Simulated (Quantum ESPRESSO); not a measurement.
# Grüneisen parameters and expansion of NaF (Fm-3m)

Wanted: mode Grüneisen parameters of NaF and a free-energy fit over volumes.

Experimental results on record:
- volume expansion coefficient 95.1 1e-6/K and heat capacity C_P per formula unit 46.9 J/mol/K near room temperature (given in “High-Throughput Prediction of Finite-Temperature Properties using the Quasi-Harmonic Approximation”, 2016, arXiv:1603.06924)
- volume expansion coefficient 102.6 1e-6/K near room temperature (given in “Descriptors for thermal expansion in solids”, 2017, arXiv:1701.03966)

Main program and level: Quantum ESPRESSO 7.5; DFT PBE, scalar-relativistic, plane waves, GBRV ultrasoft pseudopotentials.

**1. The starting structure**

It takes space group Fm-3m (No. 225, cubic). Conventional cell: a = 4.640 Å, b = 4.640 Å, c = 4.640 Å, α = 90.00°, β = 90.00°, γ = 90.00°. Nearest to Na lie 6 F at 2.32 Å. Nearest to F lie 6 Na at 2.32 Å. Farther neighbours and most contacts between anions are not listed.

**2. A first coarse run**

Before spending time, one coarse run tells the gap and the pressure of the starting cell.

Input file probe.in:

```
&CONTROL
  calculation = 'scf'
  prefix      = 'x'
  outdir      = './tmp'
  pseudo_dir  = './pseudo'
  tprnfor     = .true.
  tstress     = .true.
  verbosity   = 'high'
/
&SYSTEM
  ibrav       = 0
  nat         = 2
  ntyp        = 2
  ecutwfc     = 45.0
  ecutrho     = 270.0
  occupations = 'smearing'
  smearing    = 'gaussian'
  degauss     = 0.01
/
&ELECTRONS
  conv_thr         = 1.0d-07
  mixing_beta      = 0.7
  electron_maxstep = 100
/
ATOMIC_SPECIES
 Na     22.9898  Na.upf
 F      18.9984  F.upf
CELL_PARAMETERS angstrom
     0.000000000    2.320000000    2.320000000
     2.320000000    0.000000000    2.320000000
     2.320000000    2.320000000    0.000000000
ATOMIC_POSITIONS crystal
 Na     0.000000000   0.000000000   0.000000000
 F      0.500000000   0.500000000   0.500000000
K_POINTS automatic
 6 6 6 0 0 0
```

Run with:

```
$ OMP_NUM_THREADS=1 mpirun -n 4 pw.x -nk 4 -in probe.in > probe.out
```

The program printed:

```text
Program PWSCF v.7.5

     This program is part of the open-source Quantum ESPRESSO suite
     for quantum simulation of materials; please cite
         "P. Giannozzi et al., J. Phys.:Condens. Matter 21 395502 (2009);
         "P. Giannozzi et al., J. Phys.:Condens. Matter 29 465901 (2017);
         "P. Giannozzi et al., J. Chem. Phys. 152 154105 (2020);
     in publications or presentations arising from this work. More details at

     Message from routine setup:
     using ibrav=0 with symmetry is DISCOURAGED, use correct ibrav instead

     G-vector sticks info
     --------------------
     sticks:   dense  smooth     PW     G-vecs:    dense   smooth      PW
     Sum         721     475    151                12627     6855    1243

     Using Slab Decomposition

     bravais-lattice index     =            0
     lattice parameter (alat)  =       6.2001  a.u.
     unit-cell volume          =     168.5352 (a.u.)^3
     number of atoms/cell      =            2
     number of atomic types    =            2
     number of electrons       =        16.00
     number of Kohn-Sham states=           12
     kinetic-energy cutoff     =      45.0000  Ry
     charge density cutoff     =     270.0000  Ry
     scf convergence threshold =      1.0E-07
     mixing beta               =       0.7000
     number of iterations used =            8  plain     mixing
     Exchange-correlation=  SLA  PW   PBX  PBC
                           (   1   4   3   4   0   0   0)

     celldm(1)=   6.200145  celldm(2)=   0.000000  celldm(3)=   0.000000
     celldm(4)=   0.000000  celldm(5)=   0.000000  celldm(6)=   0.000000

     crystal axes: (cart. coord. in units of alat)
               a(1) = (   0.000000   0.707107   0.707107 )
               a(2) = (   0.707107   0.000000   0.707107 )
               a(3) = (   0.707107   0.707107   0.000000 )

     reciprocal axes: (cart. coord. in units 2 pi/alat)
               b(1) = ( -0.707107  0.707107  0.707107 )
               b(2) = (  0.707107 -0.707107  0.707107 )
               b(3) = (  0.707107  0.707107 -0.707107 )

     PseudoPot. # 1 for Na read from file:
     ./pseudo/Na.upf
     Pseudo is Ultrasoft, Zval =  9.0
     Using radial grid of  819 points,  5 beta functions with:
                l(1) =   0
                l(2) =   0
                l(3) =   1
                l(4) =   1
                l(5) =   2
     Q(r) pseudized with  8 coefficients,  rinner =    1.250   1.250   1.250
                                                       1.250   1.250

     PseudoPot. # 2 for F  read from file:
     ./pseudo/F.upf
     Pseudo is Ultrasoft, Zval =  7.0
     Using radial grid of  799 points,  4 beta functions with:
                l(1) =   0
                l(2) =   0
                l(3) =   1
                l(4) =   1
     Q(r) pseudized with  8 coefficients,  rinner =    0.950   0.950   0.950

     atomic species   valence    mass     pseudopotential
     Na                9.00    22.98980     Na( 1.00)
     F                 7.00    18.99840     F ( 1.00)

     48 Sym. Ops., with inversion, found

                                    s                        frac. trans.

      isym =  1     identity

 cryst.   s( 1) = (     1          0          0      )
                  (     0          1          0      )
                  (     0          0          1      )

 cart.    s( 1) = (  1.0000000 -0.0000000  0.0000000 )
                  ( -0.0000000  1.0000000  0.0000000 )
                  ( -0.0000000  0.0000000  1.0000000 )

      isym =  2     180 deg rotation - cart. axis [0,0,1]

 cryst.   s( 2) = (     0          1         -1      )
                  (     1          0         -1      )
                  (     0          0         -1      )

 cart.    s( 2) = ( -1.0000000  0.0000000  0.0000000 )
                  (  0.0000000 -1.0000000  0.0000000 )
                  (  0.0000000 -0.0000000  1.0000000 )

      isym =  3     180 deg rotation - cart. axis [0,1,0]

 cryst.   s( 3) = (     0         -1          1      )
                  (     0         -1          0      )
                  (     1         -1          0      )

 cart.    s( 3) = ( -1.0000000 -0.0000000 -0.0000000 )
                  (  0.0000000  1.0000000 -0.0000000 )
                  (  0.0000000  0.0000000 -1.0000000 )

      isym =  4     180 deg rotation - cart. axis [1,0,0]

 cryst.   s( 4) = (    -1          0          0      )
                  (    -1          0          1      )
                  (    -1          1          0      )

 cart.    s( 4) = (  1.0000000  0.0000000 -0.0000000 )
                  ( -0.0000000 -1.0000000 -0.0000000 )
                  ( -0.0000000 -0.0000000 -1.0000000 )

      isym =  5     180 deg rotation - cart. axis [1,1,0]

 cryst.   s( 5) = (    -1          0          1      )
[...]
cart.    s( 5) = ( -0.0000000  1.0000000 -0.0000000 )
[...]
isym =  6     180 deg rotation - cart. axis [1,-1,0]

 cryst.   s( 6) = (     0         -1          0      )
[...]
cart.    s( 6) = (  0.0000000 -1.0000000 -0.0000000 )
[...]
isym =  7      90 deg rotation - cart. axis [0,0,-1]

 cryst.   s( 7) = (     0          1          0      )
[...]
cart.    s( 7) = (  0.0000000  1.0000000  0.0000000 )
[...]
isym =  8      90 deg rotation - cart. axis [0,0,1]

 cryst.   s( 8) = (     1          0         -1      )
[...]
cart.    s( 8) = ( -0.0000000 -1.0000000  0.0000000 )
[...]
isym =  9     180 deg rotation - cart. axis [1,0,1]

 cryst.   s( 9) = (    -1          1          0      )
[...]
cart.    s( 9) = (  0.0000000  0.0000000  1.0000000 )
[...]
isym = 10     180 deg rotation - cart. axis [-1,0,1]

 cryst.   s(10) = (     0          0         -1      )
[...]
cart.    s(10) = ( -0.0000000  0.0000000 -1.0000000 )
[...]
isym = 11      90 deg rotation - cart. axis [0,1,0]

 cryst.   s(11) = (     0          0          1      )
[...]
cart.    s(11) = ( -0.0000000 -0.0000000  1.0000000 )
[...]
isym = 12      90 deg rotation - cart. axis [0,-1,0]

 cryst.   s(12) = (     1         -1          0      )
[...]
cart.    s(12) = (  0.0000000 -0.0000000 -1.0000000 )
[...]
isym = 13     180 deg rotation - cart. axis [0,1,1]

 cryst.   s(13) = (     1          0          0      )
[...]
11.5285  13.2048  20.8671  20.8672

     occupation numbers
     1.0000   1.0000   1.0000   1.0000   1.0000   1.0000   1.0000   1.0000
     0.0000   0.0000   0.0000   0.0000

          k = 0.2357 0.0000-0.0000 (   869 PWs)   bands (ev):

   -46.3393 -18.6906 -18.2284 -18.2284 -17.8682   0.2291   0.6580   0.6580
     8.2504  17.0734  19.9420  19.9420

     occupation numbers
     1.0000   1.0000   1.0000   1.0000   1.0000   1.0000   1.0000   1.0000
     0.0000   0.0000   0.0000   0.0000

          k = 0.3536 0.1179-0.1179 (   857 PWs)   bands (ev):

   -46.3340 -18.8317 -18.2379 -18.2368 -17.6828  -0.2799   0.5022   0.5433
     9.8630  15.2926  19.6351  20.2854

     occupation numbers
     1.0000   1.0000   1.0000   1.0000   1.0000   1.0000   1.0000   1.0000
     0.0000   0.0000   0.0000   0.0000

          k =-0.2357-0.4714 0.4714 (   850 PWs)   bands (ev):

   -46.3297 -18.9363 -18.2519 -18.2376 -17.5368  -0.6195   0.3208   0.4729
    11.8461  13.6117  18.7031  20.6453

     occupation numbers
     1.0000   1.0000   1.0000   1.0000   1.0000   1.0000   1.0000   1.0000
     0.0000   0.0000   0.0000   0.0000

          k =-0.1179-0.3536 0.3536 (   858 PWs)   bands (ev):

   -46.3307 -18.9372 -18.2596 -18.2278 -17.5381  -0.5417   0.3095   0.5149
    11.1997  14.2135  18.5385  21.1402

     occupation numbers
     1.0000   1.0000   1.0000   1.0000   1.0000   1.0000   1.0000   1.0000
     0.0000   0.0000   0.0000   0.0000

          k = 0.0000-0.2357 0.2357 (   857 PWs)   bands (ev):

[...]
occupation numbers
[...]
k = 0.4714 0.0000-0.0000 (   866 PWs)   bands (ev):

[...]
occupation numbers
[...]
k =-0.1179-0.5893 0.5893 (   853 PWs)   bands (ev):

[...]
occupation numbers
[...]
k =-0.0000-0.4714 0.4714 (   866 PWs)   bands (ev):

[...]
occupation numbers
[...]
k =-0.7071 0.0000 0.0000 (   846 PWs)   bands (ev):

   -46.3267 -18.3530 -18.2676 -18.2676 -18.1548  -0.5062   0.3626   0.3626
    13.8966  14.0692  14.3388  20.4994

     occupation numbers
     1.0000   1.0000   1.0000   1.0000   1.0000   1.0000   1.0000   1.0000
     0.0000   0.0000   0.0000   0.0000

          k =-0.2357-0.4714 0.7071 (   857 PWs)   bands (ev):

   -46.3297 -18.8076 -18.2735 -18.2481 -17.6605  -0.3999   0.2432   0.4314
    11.5203  14.5177  17.7341  19.5007

     occupation numbers
     1.0000   1.0000   1.0000   1.0000   1.0000   1.0000   1.0000   1.0000
     0.0000   0.0000   0.0000   0.0000

          k =-0.1179-0.3536 0.5893 (   852 PWs)   bands (ev):

   -46.3276 -18.7878 -18.2896 -18.2661 -17.6467  -0.3623   0.0392   0.3542
    13.1518  13.6534  16.9050  18.7301

     occupation numbers
     1.0000   1.0000   1.0000   1.0000   1.0000   1.0000   1.0000   1.0000
     0.0000   0.0000   0.0000   0.0000

          k =-0.7071 0.2357 0.0000 (   858 PWs)   bands (ev):

   -46.3267 -18.5987 -18.3315 -18.2888 -17.7982  -0.3125   0.1195   0.2375
    13.9321  14.0164  15.3220  18.4409

     occupation numbers
     1.0000   1.0000   1.0000   1.0000   1.0000   1.0000   1.0000   1.0000
     0.0000   0.0000   0.0000   0.0000

     the Fermi energy is     5.7646 ev

!    total energy              =    -144.20187650 Ry
     estimated scf accuracy    <          1.5E-09 Ry
     smearing contrib. (-TS)   =      -0.00000000 Ry
     internal energy E=F+TS    =    -144.20187650 Ry

     The total energy is F=E-TS. E is the sum of the following terms:
     one-electron contribution =     -86.91663609 Ry
     hartree contribution      =      50.23148284 Ry
     xc contribution           =     -23.88181460 Ry
     ewald contribution        =     -83.63490864 Ry

     convergence has been achieved in   7 iterations

     Forces acting on atoms (cartesian axes, Ry/au):

     atom    1 type  1   force =     0.00000000    0.00000000    0.00000000
     atom    2 type  2   force =     0.00000000    0.00000000    0.00000000
     The non-local contrib.  to forces
     atom    1 type  1   force =     0.00000000    0.00000000    0.00000000
     atom    2 type  2   force =    -0.00000000    0.00000000   -0.00000000
     The ionic contribution  to forces
     atom    1 type  1   force =    -0.00000000   -0.00000000   -0.00000000
     atom    2 type  2   force =    -0.00000000    0.00000000   -0.00000000
     The local contribution  to forces
     atom    1 type  1   force =     0.00000000   -0.00000000    0.00000000
     atom    2 type  2   force =     0.00000000    0.00000000    0.00000000
     The core correction contribution to forces
     atom    1 type  1   force =     0.00000000    0.00000000    0.00000000
     atom    2 type  2   force =     0.00000000    0.00000000    0.00000000
     The Hubbard contrib.    to forces
     atom    1 type  1   force =     0.00000000    0.00000000    0.00000000
     atom    2 type  2   force =     0.00000000    0.00000000    0.00000000
     The SCF correction term to forces
     atom    1 type  1   force =    -0.00000000    0.00000000    0.00000000
     atom    2 type  2   force =     0.00000000    0.00000000    0.00000000

     Total force =     0.000000     Total SCF correction =     0.000000

     Computing stress (Cartesian axis) and pressure

          total   stress  (Ry/bohr**3)                   (kbar)     P=       24.23
   0.00016470   0.00000000   0.00000000           24.23        0.00        0.00
   0.00000000   0.00016470   0.00000000            0.00       24.23        0.00
   0.00000000   0.00000000   0.00016470            0.00        0.00       24.23

     kinetic stress (kbar)  20419.97     -0.00     -0.00
                               -0.00  20419.97     -0.00
                               -0.00     -0.00  20419.97

     local   stress (kbar)  29957.58      0.00     -0.00
                                0.00  29957.58     -0.00
                               -0.00     -0.00  29957.58

     nonloc. stress (kbar) -33988.67      0.00     -0.00
                                0.00 -33988.67      0.00
                               -0.00      0.00 -33988.67

     hartree stress (kbar)  14614.77      0.00      0.00
                                0.00  14614.77      0.00
                                0.00      0.00  14614.77

     exc-cor stress (kbar)  -6645.98      0.00     -0.00
                                0.00  -6645.98     -0.00
                               -0.00     -0.00  -6645.98

     corecor stress (kbar)      0.00      0.00      0.00
                                0.00      0.00      0.00
                                0.00      0.00      0.00

     ewald   stress (kbar) -24333.44      0.00      0.00
                                0.00 -24333.44      0.00
                                0.00      0.00 -24333.44

     hubbard stress (kbar)      0.00      0.00      0.00
                                0.00      0.00      0.00
                                0.00      0.00      0.00

     DFT-D   stress (kbar)      0.00      0.00      0.00
[...]
XDM     stress (kbar)      0.00      0.00      0.00
[...]
dft-nl  stress (kbar)      0.00      0.00      0.00
                                0.00      0.00      0.00
                                0.00      0.00      0.00

     TS-vdW  stress (kbar)      0.00      0.00      0.00
                                0.00      0.00      0.00
                                0.00      0.00      0.00

     MDB     stress (kbar)      0.00      0.00      0.00
                                0.00      0.00      0.00
                                0.00      0.00      0.00

     3D-RISM stress (kbar)      0.00      0.00      0.00
                                0.00      0.00      0.00
                                0.00      0.00      0.00

     Writing all to output data dir ./tmp/x.save/ :
     XML data file, charge density, pseudopotentials, collected wavefunctions

   JOB DONE.
```

Wall time 2.4 s (4 MPI ranks of Intel Xeon Platinum 8259CL at 2.50GHz (Skylake/Cascade Lake), shared host); 8.8 s of CPU time.

A gap read on the k-mesh alone can miss the band edges.

This step gave:

```yaml
volume_per_atom: 12.49 Å³
pressure: 2.423 GPa
gap_on_the_k_mesh: 6.274 eV
```

The start is under 2.4 GPa at this level and looks like an insulator or semiconductor on this mesh.

[end of part 1 of 8]

[Logs are printed without paths, hosts, clocks, repeated set-up lines and the standing remarks that a program may print on its own settings, such as how far it seeks lower states.]

[Hosts, paths, dates, database ids (printed as entryN), source tags and the programs' standing remarks are cut or masked in the printed files.]

[A step with changed settings may run another functional than the one named; its input shows which.]

[Of the runs on displaced cells, only some may be shown.]
